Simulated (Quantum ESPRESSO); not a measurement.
# Bands by layer and vacuum level of bilayer T-PtS2, part 3 of 5

Wanted: the bands by layer, the work function or ionisation potential, and valence spectra of bilayer T-PtS2.

Quantum ESPRESSO 7.5; DFT, PBEsol, plane waves, ultrasoft GBRV pseudopotentials, scalar-relativistic (the session's first sound run).

So far, gap on the k-mesh (eV): step 2 (relaxation) 0.976; step 3 (self-consistent run) 0.657.

**5. Bands by layer**

The bands are solved at chosen points on the fixed potential, and their plane-wave coefficients give each state's share by layer.

bands.in reads:

```
&control
  calculation = 'bands'
  prefix = 'pes'
  outdir = './tmp'
  pseudo_dir = './pp'
  verbosity = 'high'
/
&system
  ibrav = 0
  nat = 6
  ntyp = 2
  ecutwfc = 40.0
  ecutrho = 200.0
  occupations = 'smearing'
  nbnd = 36
  smearing = 'fd'
  degauss = 0.00147
/
&electrons
  conv_thr = 3.6e-08
  mixing_beta = 0.3
  electron_maxstep = 120
  mixing_mode = 'local-TF'
  diago_full_acc = .true.
/
ATOMIC_SPECIES
S 32.0600 s_pbesol_v1.4.uspp.F.UPF
Pt 195.0840 pt_pbesol_v1.4.uspp.F.UPF
CELL_PARAMETERS angstrom
 3.543200190 0.000000000 0.000000000
 -1.771600100 3.068499950 0.000000000
 0.000000000 0.000000000 22.326416590
ATOMIC_POSITIONS crystal
S 0.333333330 0.666666670 0.653988250
Pt 0.000000000 0.000000000 0.599279930
S 0.666666670 0.333333330 0.546079190
S 0.333333330 0.666666670 0.453920810
Pt 0.000000000 0.000000000 0.400720070
S 0.666666670 0.333333330 0.346011750
K_POINTS crystal
48
 0.33333333 0.33333333 0.00000000 1
 0.31666667 0.31666667 0.00000000 1
 0.30000000 0.30000000 0.00000000 1
 0.28333333 0.28333333 0.00000000 1
 0.26666667 0.26666667 0.00000000 1
 0.25000000 0.25000000 0.00000000 1
 ! [... 40 more points ...]
 0.36666667 0.26666667 0.00000000 1
 0.35000000 0.30000000 0.00000000 1
```

The run is started by

```sh
> OMP_NUM_THREADS=1 mpirun -n 4 pw.x -nk 4 -in bands.in > bands.out
```

Log:

```text
[banner, memory and clock lines left out]
Program PWSCF v.7.5 starts

          URL

     Atomic positions and unit cell read from directory:
     ./tmp/pes.save/

     Message from routine setup:
     using ibrav=0 with symmetry is DISCOURAGED, use correct ibrav instead

     G-vector sticks info

     bravais-lattice index     =            0
     lattice parameter (alat)  =       6.6957  a.u.
     unit-cell volume          =    1638.0888 (a.u.)^3
     number of atoms/cell      =            6
     number of atomic types    =            2
     number of electrons       =        56.00
     number of Kohn-Sham states=           36
     kinetic-energy cutoff     =      40.0000  Ry
     charge density cutoff     =     200.0000  Ry
     Exchange-correlation= SLA  PW   PSX  PSC
                           (   1   4  10   8   0   0   0)

     celldm(1)=   6.695678  celldm(2)=   0.000000  celldm(3)=   0.000000
     celldm(4)=   0.000000  celldm(5)=   0.000000  celldm(6)=   0.000000

     crystal axes: (cart. coord. in units of alat)
               a(1) = (   1.000000   0.000000   0.000000 )
               a(2) = (  -0.500000   0.866025   0.000000 )
               a(3) = (   0.000000   0.000000   6.301201 )

     reciprocal axes: (cart. coord. in units 2 pi/alat)
               b(1) = (  1.000000  0.577351 -0.000000 )
               b(2) = (  0.000000  1.154701  0.000000 )
               b(3) = (  0.000000 -0.000000  0.158700 )

     PseudoPot. # 1 for S  read from file:
     ./pp/s_pbesol_v1.4.uspp.F.UPF
     Pseudo is Ultrasoft + core correction, Zval =  6.0
     Generated by new atomic code, or converted to UPF format
     Using radial grid of  907 points,  6 beta functions with:
                l(1) =   0
                l(2) =   0
                l(3) =   1
                l(4) =   1
                l(5) =   2
                l(6) =   2
     Q(r) pseudized with  8 coefficients,  rinner =    1.300   1.300   1.300
                                                       1.300   1.300

     PseudoPot. # 2 for Pt read from file:
     ./pp/pt_pbesol_v1.4.uspp.F.UPF
     Pseudo is Ultrasoft + core correction, Zval = 16.0
     Generated by new atomic code, or converted to UPF format
     Using radial grid of  985 points,  6 beta functions with:
                l(1) =   0
                l(2) =   0
                l(3) =   1
                l(4) =   1
                l(5) =   2
                l(6) =   2
     Q(r) pseudized with  8 coefficients,  rinner =    1.300   1.300   1.300
                                                       1.300   1.300

     atomic species   valence    mass     pseudopotential
     S                 6.00    32.06000     S ( 1.00)
     Pt               16.00   195.08400     Pt( 1.00)

     12 Sym. Ops., with inversion, found

                                    s                        frac. trans.

      isym =  1     identity

 cryst.   s( 1) = (     1          0          0      )
                  (     0          1          0      )
                  (     0          0          1      )

 cart.    s( 1) = (  1.0000000  0.0000000  0.0000000 )
                  (  0.0000000  1.0000000  0.0000000 )
                  (  0.0000000  0.0000000  1.0000000 )

      isym =  2     180 deg rotation - cart. axis [1,0,0]

 cryst.   s( 2) = (     1          0          0      )
                  (    -1         -1          0      )
                  (     0          0         -1      )

 cart.    s( 2) = (  1.0000000  0.0000000  0.0000000 )
                  (  0.0000000 -1.0000000  0.0000000 )
                  (  0.0000000  0.0000000 -1.0000000 )

      isym =  3     120 deg rotation - cryst. axis [0,0,1]

 cryst.   s( 3) = (     0          1          0      )
                  (    -1         -1          0      )
                  (     0          0          1      )

 cart.    s( 3) = ( -0.5000000 -0.8660258  0.0000000 )
                  (  0.8660250 -0.5000000  0.0000000 )
                  (  0.0000000  0.0000000  1.0000000 )

      isym =  4     120 deg rotation - cryst. axis [0,0,-1]

 cryst.   s( 4) = (    -1         -1          0      )
                  (     1          0          0      )
                  (     0          0          1      )

 cart.    s( 4) = ( -0.5000000  0.8660258  0.0000000 )
                  ( -0.8660250 -0.5000000  0.0000000 )
                  (  0.0000000  0.0000000  1.0000000 )

      isym =  5     180 deg rotation - cryst. axis [0,1,0]

 cryst.   s( 5) = (    -1         -1          0      )
[...]
cart.    s( 5) = ( -0.5000000 -0.8660258  0.0000000 )
[...]
isym =  6     180 deg rotation - cryst. axis [1,1,0]

 cryst.   s( 6) = (     0          1          0      )
[...]
cart.    s( 6) = ( -0.5000000  0.8660258  0.0000000 )
[...]
isym =  7     inversion

 cryst.   s( 7) = (    -1          0          0      )
[...]
cart.    s( 7) = ( -1.0000000 -0.0000000  0.0000000 )
[...]
isym =  8     inv. 180 deg rotation - cart. axis [1,0,0]

 cryst.   s( 8) = (    -1          0          0      )
[...]
cart.    s( 8) = ( -1.0000000 -0.0000000  0.0000000 )
[...]
isym =  9     inv. 120 deg rotation - cryst. axis [0,0,1]

 cryst.   s( 9) = (     0         -1          0      )
[...]
cart.    s( 9) = (  0.5000000  0.8660258  0.0000000 )
[...]
isym = 10     inv. 120 deg rotation - cryst. axis [0,0,-1]

 cryst.   s(10) = (     1          1          0      )
[...]
cart.    s(10) = (  0.5000000 -0.8660258  0.0000000 )
[...]
isym = 11     inv. 180 deg rotation - cryst. axis [0,1,0]

 cryst.   s(11) = (     1          1          0      )
                  (     0         -1          0      )
                  (     0          0          1      )

 cart.    s(11) = (  0.5000000  0.8660258  0.0000000 )
                  (  0.8660250 -0.5000000  0.0000000 )
                  (  0.0000000  0.0000000  1.0000000 )

      isym = 12     inv. 180 deg rotation - cryst. axis [1,1,0]

 cryst.   s(12) = (     0         -1          0      )
                  (    -1          0          0      )
                  (     0          0          1      )

 cart.    s(12) = (  0.5000000 -0.8660258  0.0000000 )
                  ( -0.8660250 -0.5000000  0.0000000 )
                  (  0.0000000  0.0000000  1.0000000 )

   Cartesian axes

     site n.     atom                  positions (alat units)
         1        S      tau(   1) = (  -0.0000000   0.5773500   4.1209114  )
[...]
k(    9) = (   0.2000000   0.3464103   0.0000000), wk =   0.0416667
        k(   10) = (   0.1833333   0.3175428   0.0000000), wk =   0.0416667
        k(   11) = (   0.1666667   0.2886753   0.0000000), wk =   0.0416667
        k(   12) = (   0.1500000   0.2598077   0.0000000), wk =   0.0416667
        k(   13) = (   0.1333333   0.2309402   0.0000000), wk =   0.0416667
        k(   14) = (   0.1166667   0.2020727   0.0000000), wk =   0.0416667
        k(   15) = (   0.1000000   0.1732052   0.0000000), wk =   0.0416667
        k(   16) = (   0.0833333   0.1443376   0.0000000), wk =   0.0416667
[...]
cryst. coord.
[...]
k(   41) = (   0.4666667   0.0666667   0.0000000), wk =   0.0416667
        k(   42) = (   0.4500000   0.1000000   0.0000000), wk =   0.0416667
        k(   43) = (   0.4333333   0.1333333   0.0000000), wk =   0.0416667
        k(   44) = (   0.4166667   0.1666667   0.0000000), wk =   0.0416667
        k(   45) = (   0.4000000   0.2000000   0.0000000), wk =   0.0416667
        k(   46) = (   0.3833333   0.2333333   0.0000000), wk =   0.0416667
        k(   47) = (   0.3666667   0.2666667   0.0000000), wk =   0.0416667
        k(   48) = (   0.3500000   0.3000000   0.0000000), wk =   0.0416667

     Dense  grid:    77997 G-vectors     FFT dimensions: (  32,  32, 192)

     Smooth grid:    56047 G-vectors     FFT dimensions: (  27,  27, 180)

     Dynamical RAM for                 wfc:       3.84 MB

     Dynamical RAM for     wfc (w. buffer):       3.84 MB

     Dynamical RAM for           str. fact:       2.38 MB

     Dynamical RAM for           local pot:       0.00 MB

     Dynamical RAM for          nlocal pot:      11.53 MB

     Dynamical RAM for                qrad:       2.27 MB

     Dynamical RAM for          rho,v,vnew:       8.07 MB

     Dynamical RAM for           G-vectors:       4.89 MB

     Dynamical RAM for          h,s,v(r/c):       0.24 MB

     Dynamical RAM for          <psi|beta>:       0.06 MB

     Dynamical RAM for                 psi:       7.69 MB

     Dynamical RAM for                hpsi:       7.69 MB

     Dynamical RAM for                spsi:       7.69 MB

     Dynamical RAM for      wfcinit/wfcrot:       7.72 MB

     Dynamical RAM for           addusdens:      57.42 MB

     The potential is recalculated from file :
     ./tmp/pes.save/charge-density

     negative rho (up, down):  3.372E-01 0.000E+00
     Starting wfcs are   40 randomized atomic wfcs

     Band Structure Calculation
     Davidson diagonalization with overlap

     Computing kpt #:     1  of    12 on this pool

     Computing kpt #:     2  of    12 on this pool

     Computing kpt #:     3  of    12 on this pool

     Computing kpt #:     4  of    12 on this pool

     Computing kpt #:     5  of    12 on this pool

     Computing kpt #:     6  of    12 on this pool

     Computing kpt #:     7  of    12 on this pool

     Computing kpt #:     8  of    12 on this pool

     Computing kpt #:     9  of    12 on this pool

     Computing kpt #:    10  of    12 on this pool

     Computing kpt #:    11  of    12 on this pool

     Computing kpt #:    12  of    12 on this pool

     ethr =  6.43E-11,  avg # of iterations = 64.2

     End of band structure calculation

          k = 0.3333 0.5774 0.0000 (  6981 PWs)   bands (ev):

   -51.9890 -51.9890 -51.9889 -51.9889 -51.8660 -51.8659 -11.6150 -11.6150
   -11.2246 -11.2246  -5.1743  -4.9448  -4.9448  -4.4693  -4.3838  -4.3838
    -2.7074  -2.7074  -2.5544  -2.5544  -2.1045  -1.7164  -1.6858  -0.8215
    -0.1398  -0.1398   0.3224   0.3224   2.7467   2.7467   3.9593   3.9593
     7.2067   8.6034   9.6749  10.0057

          k = 0.3167 0.5485 0.0000 (  6997 PWs)   bands (ev):

   -51.9900 -51.9900 -51.9878 -51.9878 -51.8661 -51.8659 -11.6735 -11.5662
   -11.2296 -11.2295  -5.1932  -4.9946  -4.9427  -4.4460  -4.3649  -4.3068
    -2.7300  -2.7168  -2.6094  -2.5815  -2.0043  -1.6965  -1.6670  -0.8433
    -0.1897  -0.1172   0.2169   0.4424   2.6988   2.8323   3.8744   4.0281
     7.2124   8.5658   9.5630   9.8855

          k = 0.3000 0.5196 0.0000 (  7005 PWs)   bands (ev):

   -51.9908 -51.9908 -51.9866 -51.9866 -51.8661 -51.8659 -11.7477 -11.5236
   -11.2461 -11.2436  -5.2150  -5.0979  -4.9222  -4.4092  -4.3151  -4.1392
    -2.8096  -2.7552  -2.6995  -2.6232  -1.7916  -1.6350  -1.6100  -0.8984
    -0.2488  -0.1682   0.1742   0.5665   2.6720   2.9593   3.7967   4.0567
     7.2269   8.4849   9.3437   9.7673

          k = 0.2833 0.4907 0.0000 (  7015 PWs)   bands (ev):

   -51.9914 -51.9913 -51.9854 -51.9854 -51.8662 -51.8660 -11.8394 -11.4947
   -11.2697 -11.2654  -5.2098  -5.1808  -4.9014  -4.3716  -4.2563  -3.9549
    -2.9535  -2.7892  -2.7682  -2.6648  -1.5477  -1.5356  -1.5211  -0.9654
    -0.3044  -0.2940   0.2104   0.6855   2.6646   3.1031   3.7364   4.0375
     7.2458   8.3943   9.1291   9.6464

          k = 0.2667 0.4619 0.0000 (  6987 PWs)   bands (ev):

[...]
7.2647   8.3102   8.9518   9.4490

          k = 0.2500 0.4330 0.0000 (  6967 PWs)   bands (ev):

[...]
7.2822   8.2392   8.8160   9.1840

          k = 0.2333 0.4041 0.0000 (  6965 PWs)   bands (ev):

[...]
7.3012   8.1819   8.7107   8.9202

          k = 0.2167 0.3753 0.0000 (  6973 PWs)   bands (ev):

[...]
7.3277   8.1348   8.6039   8.6654

          k = 0.2000 0.3464 0.0000 (  6979 PWs)   bands (ev):

[...]
7.3677   8.0915   8.4239   8.4302

          k = 0.1833 0.3175 0.0000 (  6989 PWs)   bands (ev):

[...]
7.4243   8.0459   8.1940   8.1962

          k = 0.1667 0.2887 0.0000 (  6997 PWs)   bands (ev):

[...]
7.4935   7.9553   7.9770   8.0002

          k = 0.1500 0.2598 0.0000 (  6997 PWs)   bands (ev):

[...]
7.5349   7.7714   7.7749   7.9499

          k = 0.1333 0.2309 0.0000 (  7003 PWs)   bands (ev):

[...]
7.4166   7.5684   7.7861   7.9020

          k = 0.1167 0.2021 0.0000 (  6993 PWs)   bands (ev):

[...]
7.2329   7.3662   7.8119   7.8821

          k = 0.1000 0.1732 0.0000 (  7003 PWs)   bands (ev):

[...]
7.0566   7.1573   7.6052   7.8774

          k = 0.0833 0.1443 0.0000 (  7007 PWs)   bands (ev):

[...]
6.8973   6.9298   7.3678   7.7034

[...]
k = 0.4667 0.3464 0.0000 (  7018 PWs)   bands (ev):

[...]
6.9029   6.9798   7.5290   8.3092

          k = 0.4500 0.3753 0.0000 (  7014 PWs)   bands (ev):

[...]
7.0632   7.1703   7.6249   8.5992

          k = 0.4333 0.4041 0.0000 (  7014 PWs)   bands (ev):

[...]
7.2808   7.2837   7.8503   8.9353

          k = 0.4167 0.4330 0.0000 (  7018 PWs)   bands (ev):

[...]
7.3079   7.5448   8.1836   9.2779

          k = 0.4000 0.4619 0.0000 (  7014 PWs)   bands (ev):

[...]
7.2914   7.8364   8.5543   9.5937

          k = 0.3833 0.4907 0.0000 (  7018 PWs)   bands (ev):

[...]
7.2612   8.1283   8.9241   9.7823

          k = 0.3667 0.5196 0.0000 (  7007 PWs)   bands (ev):

   -51.9911 -51.9911 -51.9864 -51.9864 -51.8661 -51.8659 -11.7222 -11.5450
   -11.2408 -11.2332  -5.2715  -5.1952  -4.8463  -4.4630  -4.2370  -4.0784
    -2.9057  -2.6988  -2.6876  -2.5072  -1.8615  -1.6584  -1.6292  -0.9111
    -0.2113  -0.1966   0.1901   0.4999   2.7643   2.8984   3.7432   4.1232
     7.2323   8.3819   9.2693   9.9156

          k = 0.3500 0.5485 0.0000 (  6979 PWs)   bands (ev):

   -51.9901 -51.9901 -51.9877 -51.9877 -51.8661 -51.8659 -11.6674 -11.5718
   -11.2295 -11.2274  -5.2022  -5.0339  -4.9046  -4.4657  -4.3471  -4.2938
    -2.7651  -2.6908  -2.6280  -2.5362  -2.0191  -1.6997  -1.6697  -0.8448
    -0.1792  -0.1293   0.2298   0.4257   2.7203   2.8150   3.8600   4.0442
     7.2131   8.5500   9.5524   9.9538

     XML data file, pseudopotentials, collected wavefunctions

                                        0.00s GPU  (     877 calls)
```

Run time: 27 s. Hardware: 4 MPI ranks of AMD EPYC 9R45, shared host; 1.8 min of CPU time.

A(k,E), total over k along the path and E. Zero: valence-band maximum.

Values in eV⁻¹, 12 rows by 16 columns, each cell a mean:
```
0.64 0.57 0.45 0.36 1.19 2.34 2.33 2.42 2.20 1.35 1.54 1.70 1.79 1.47 0.63 0.63
0.08 0.08 0.09 0.11 0.14 0.36 1.02 0.66 0.20 0.16 0.17 0.21 0.22 0.15 0.10 0.08
0.44 0.33 0.31 0.36 0.32 1.07 1.75 1.43 0.84 0.69 0.80 1.01 1.20 0.94 0.75 0.49
1.63 2.19 2.27 2.08 2.42 2.28 1.79 2.07 2.38 1.94 1.89 2.21 2.20 2.31 1.93 1.56
1.54 1.11 1.09 1.26 1.08 0.75 0.40 0.57 0.70 1.10 1.00 0.45 0.26 0.40 0.96 1.56
0.27 0.44 0.86 1.16 1.47 1.16 1.16 1.11 1.39 1.28 0.85 0.29 0.17 0.19 0.25 0.26
2.41 1.81 2.10 3.33 3.64 3.63 4.41 3.91 3.63 3.75 2.72 1.31 1.04 1.40 1.97 2.42
2.09 2.97 3.07 1.72 1.62 2.08 1.52 1.93 1.89 1.40 2.51 4.18 3.61 2.84 2.40 2.08
2.79 2.34 1.55 1.38 0.98 1.78 2.77 2.37 1.28 1.47 2.11 3.18 4.57 4.32 3.20 2.81
3.40 3.28 2.85 2.87 3.25 2.05 0.97 1.39 2.70 2.75 2.30 2.21 2.01 2.66 3.19 3.38
1.82 2.49 3.11 2.97 1.74 1.21 1.12 1.15 1.42 2.52 2.86 2.32 2.34 2.19 2.32 1.83
3.45 2.85 2.69 2.78 3.35 3.84 3.93 3.90 3.64 2.98 2.68 1.77 0.92 1.22 2.16 3.41
```
Columns: k along the path (Å⁻¹) from 0 to 2.80; rows upwards: E (eV) from -7.38 to 5.29.

A(k,E), top over k along the path and E. Zero: valence-band maximum.

Ten even steps from '0' (0.03 eV⁻¹) to '9' (2.70 eV⁻¹), each cell a mean:
```
111100002222222332222222331111
000000000022222100001111100000
000000000001110000000000000000
000000000000000000000000000000
000000000001221000000011100000
221111111222222111122222221122
112331233233223332222233333211
222223311100000122122100112332
111000111000000000110000000011
000000001111111110000000000000
000111221110001122210000000000
222222455554445555421110011222
543234333234543223454111123345
223332210232223210134643433322
124654333100000123224589864221
454211110012221001122456655554
431111113577677643344322233334
566544455210001243322222234565
011344432110001122233333334210
233333321111111113433233322332
543334556654334565544322222345
333322222356665432222100001233
```
Columns: k along the path (Å⁻¹) from 0 to 2.80; rows upwards: E (eV) from -7.38 to 5.29.

A(k,E), middle over k along the path and E. Zero: valence-band maximum.

Ten even steps from '_' (0.03 eV⁻¹) to '@' (1.88 eV⁻¹), each cell a mean:
```
::::......______..::....::....----::::--------------::..::::
____________________::::..::--..____........::....__________
______________________::--::________________________________
____________________________________________________________
____________________..--==--....________......::....________
==----::::::::::::====------==::::------------------::::--==
..::--++++----++**======--==++**++====------==========--::..
----::::--++==::::::..______..::----::::::::......::--==----
........____..::......______....__......________________....
______________..::------====----::__________________________
______....::::--::::..........::::--::::..__________________
..::::::::--++####%%%%%%%%%%%%%%####++::::--::::::::--::::..
++==::::--++==++++====##@@%%++==++**####==....::::------==++
----==++++--::....==**++====**++......==++**==::--::--------
::--++**++==--==++--..______..::++====--==++##%%**++++==--::
==++--..................::..........::--==++##%%%%**++++++==
++--....::::::::--******++******==----====++====++++==--==++
++****++====++****--..______..::======----::::....--====++++
__..::==++++++==::::..______....::--::::::::::::::::==--..__
::--====++++==::..................--====----==++++======--::
##++======++******++==------==++****####**++==========++**##
@@@@%%%%##++==--==++**######**++==----==++--..____..::++%%@@
```
Columns: k along the path (Å⁻¹) from 0 to 2.80; rows upwards: E (eV) from -7.38 to 5.29.

Peaks of A(k,E) at the labelled points: for each region the eleven nearest the zero at most, each over 6 % of that point's highest, and the highest may be left out; weight and spread sum the levels within three half widths or 0.3 eV, so near peaks share levels. Peaks of the spectral function, the first 40 of 96 rows:

```csv
point,weight on,E (eV),A (1/eV),weight near the peak,rms spread of levels (eV)
K,total,-6.92,5.42,3,0.108
K,total,-6.38,6.436,3,0.04
K,total,-4.6,7.122,4,0.077
K,total,-4.08,3.432,5,0.382
K,total,-3.68,4.843,3,0.191
K,total,-2.8,2.626,1,0
K,total,-2.12,4.847,2,0
K,total,-1.66,4.775,2,0
K,total,0.78,4.35,2,0
K,total,1.98,4.336,2,0
K,total,5.24,2.14,1,0
K,top,-6.92,1.344,0.699,0.109
K,top,-6.38,2.691,1.283,0.039
K,top,-4.62,2.833,1.599,0.076
K,top,-4.08,1.229,1.939,0.388
K,top,-3.68,1.998,1.174,0.182
K,top,-2.8,0.739,0.254,0
K,top,-2.12,1.893,0.781,0
K,top,-1.66,1.996,0.845,0
K,top,0.78,1.725,0.796,0
K,top,1.98,1.412,0.648,0
K,top,5.24,0.664,0.31,0
K,middle,-6.92,3.148,1.82,0.106
K,middle,-6.42,1.437,0.584,0.043
K,middle,-4.56,1.91,1.037,0.076
K,middle,-4.08,1.066,1.398,0.369
K,middle,-3.68,1.172,0.799,0.2
K,middle,-2.8,1.229,0.515,0
K,middle,-2.12,1.425,0.593,0
K,middle,-1.66,1.071,0.427,0
K,middle,0.78,1.212,0.553,0
K,middle,1.98,1.771,0.822,0
K,middle,5.24,0.918,0.43,0
Γ,total,-4.08,8.376,4,0.025
Γ,total,-2.52,2.638,1,0
Γ,total,-1.76,7.417,4,0.073
Γ,total,-1.3,5.169,4,0.206
Γ,total,-0.2,2.351,1,0
Γ,total,1.78,4.471,2,0
Γ,total,2.54,4.48,2,0
```

States with weight above 0.08 nearest the zero at K of the zone, within the window kept, -7.7 to 5.3 eV (levels that the program groups as degenerate share a row):

```csv
E (eV),"weight, total","weight, top","weight, middle"
-4.68,2.00,0.83,0.44
-4.53,2.00,0.77,0.60
-4.08,1.00,0.33,0.34
-3.69,1.00,0.42,0.23
-3.66,1.00,0.42,0.22
-2.79,1.00,0.25,0.52
-2.11,2.00,0.78,0.59
-1.65,2.00,0.84,0.43
0.78,2.00,0.80,0.55
1.99,2.00,0.65,0.82
```

States with weight above 0.08 nearest the zero at Γ of the zone, within the window kept, -7.7 to 5.3 eV (levels that the program groups as degenerate share a row):

```
E (eV)  weight, total  weight, top  weight, middle
 -4.05           2.00         0.86            0.49
 -2.52           1.00         0.29            0.48
 -1.85           1.00         0.41            0.23
 -1.84           1.00         0.40            0.25
 -1.70           2.00         0.50            1.03
 -1.29           2.00         0.61            0.83
 -0.20           1.00         0.23            0.59
  1.79           2.00         0.69            0.67
  2.55           2.00         0.66            0.75
  3.99           1.00         0.29            0.47
```

States with weight above 0.08 nearest the zero at M of the zone, within the window kept, -7.7 to 5.3 eV (levels that the program groups as degenerate share a row):

```csv
E (eV),"weight, total","weight, top","weight, middle"
-3.28,1.00,0.43,0.19
-3.17,1.00,0.43,0.21
-2.98,1.00,0.32,0.40
-2.83,1.00,0.43,0.21
-2.68,1.00,0.46,0.14
-1.66,1.00,0.24,0.56
1.46,1.00,0.34,0.38
1.50,1.00,0.38,0.32
2.11,1.00,0.40,0.28
2.48,1.00,0.33,0.40
```

(Part 3 of 5 ends here.)

[Logs are printed without paths, hosts, clocks, repeated set-up lines and the standing remarks that a program may print on its own settings, such as how far it seeks lower states.]

[Hosts, paths, dates, database ids (printed as entryN), source tags and the programs' standing remarks are cut or masked in the printed files.]

[Maps of the electrostatic potential energy from the unnamed code leave out the sawtooth potential of an applied field or a dipole correction, so their vacuum need not be flat; work functions include it.]
